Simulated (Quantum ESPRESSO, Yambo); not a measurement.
GaN (P6_3mc), treated twice.

The database entry behind the starting cell differs from later determinations by our own check (about 0.3 % short, ideal inner coordinate), so it need not match the best structure at ambient conditions.

```
Ga N
1.0
     3.18000    0.00000    0.00000
    -1.59000    2.75396    0.00000
     0.00000    0.00000    5.16600
Ga N
2 2
Direct
  0.33333 0.66667 0.00000
  0.66667 0.33333 0.50000
  0.33333 0.66667 0.37500
  0.66667 0.33333 0.87500
```

The cell and positions come from the Crystallography Open Database and are kept as given unless a step says otherwise.

The first (Yambo, G0W0 on PBE, norm-conserving files, 6×6×4 mesh, 102 bands, screening to 156.5 eV, Godby-Needs plasmon pole) moved the gap on the mesh from 2.00 eV to 2.86 eV.

Question: What gap does the second give (Yambo, one-shot COHSEX on PBE, norm-conserving files, 6×6×4 mesh, 102 bands, screening to 156.5 eV, static)?

4.06 eV, that is +1.20 eV from the first. The static limit lacks the factor Z and usually overshoots.

In the one-shot COHSEX run levels were corrected at 1 k point alone, so a gap called «on the mesh» is the least over those, and an edge elsewhere would be missed.

The many-body steps are scalar-relativistic: spin-orbit coupling is not in them.

Wall times in the study that this comes from, which may hold more runs than are used here (PBE, GaN, 4 atoms, k-mesh 6×6×4, cutoff 104 Ry), all on 4 MPI ranks of Arm Neoverse V2, shared host:

| program | run | bands | wall time |
| --- | --- | --- | --- |
| Quantum ESPRESSO's pw.x | SCF | – | 16 s |
| Quantum ESPRESSO's pw.x | states at fixed density | 214 | 58 s |

Each time is that of one step. Some steps read the files of earlier runs, which need not all be listed here.

[Paths, hosts, dates, memory and timing lines, banners, echoed tables and standing remarks are left out of the program output.]

[Logs are printed without paths, hosts, clocks, repeated set-up lines and the standing remarks that a program may print on its own settings, such as how far it seeks lower states.]

[Runs of the session that timed out or met a known fault of the program may be left out.]

[Hosts, paths, dates, database ids (printed as entryN), source tags and the programs' standing remarks are cut or masked in the printed files.]

[This study's Quantum ESPRESSO runs used version 7.5.]
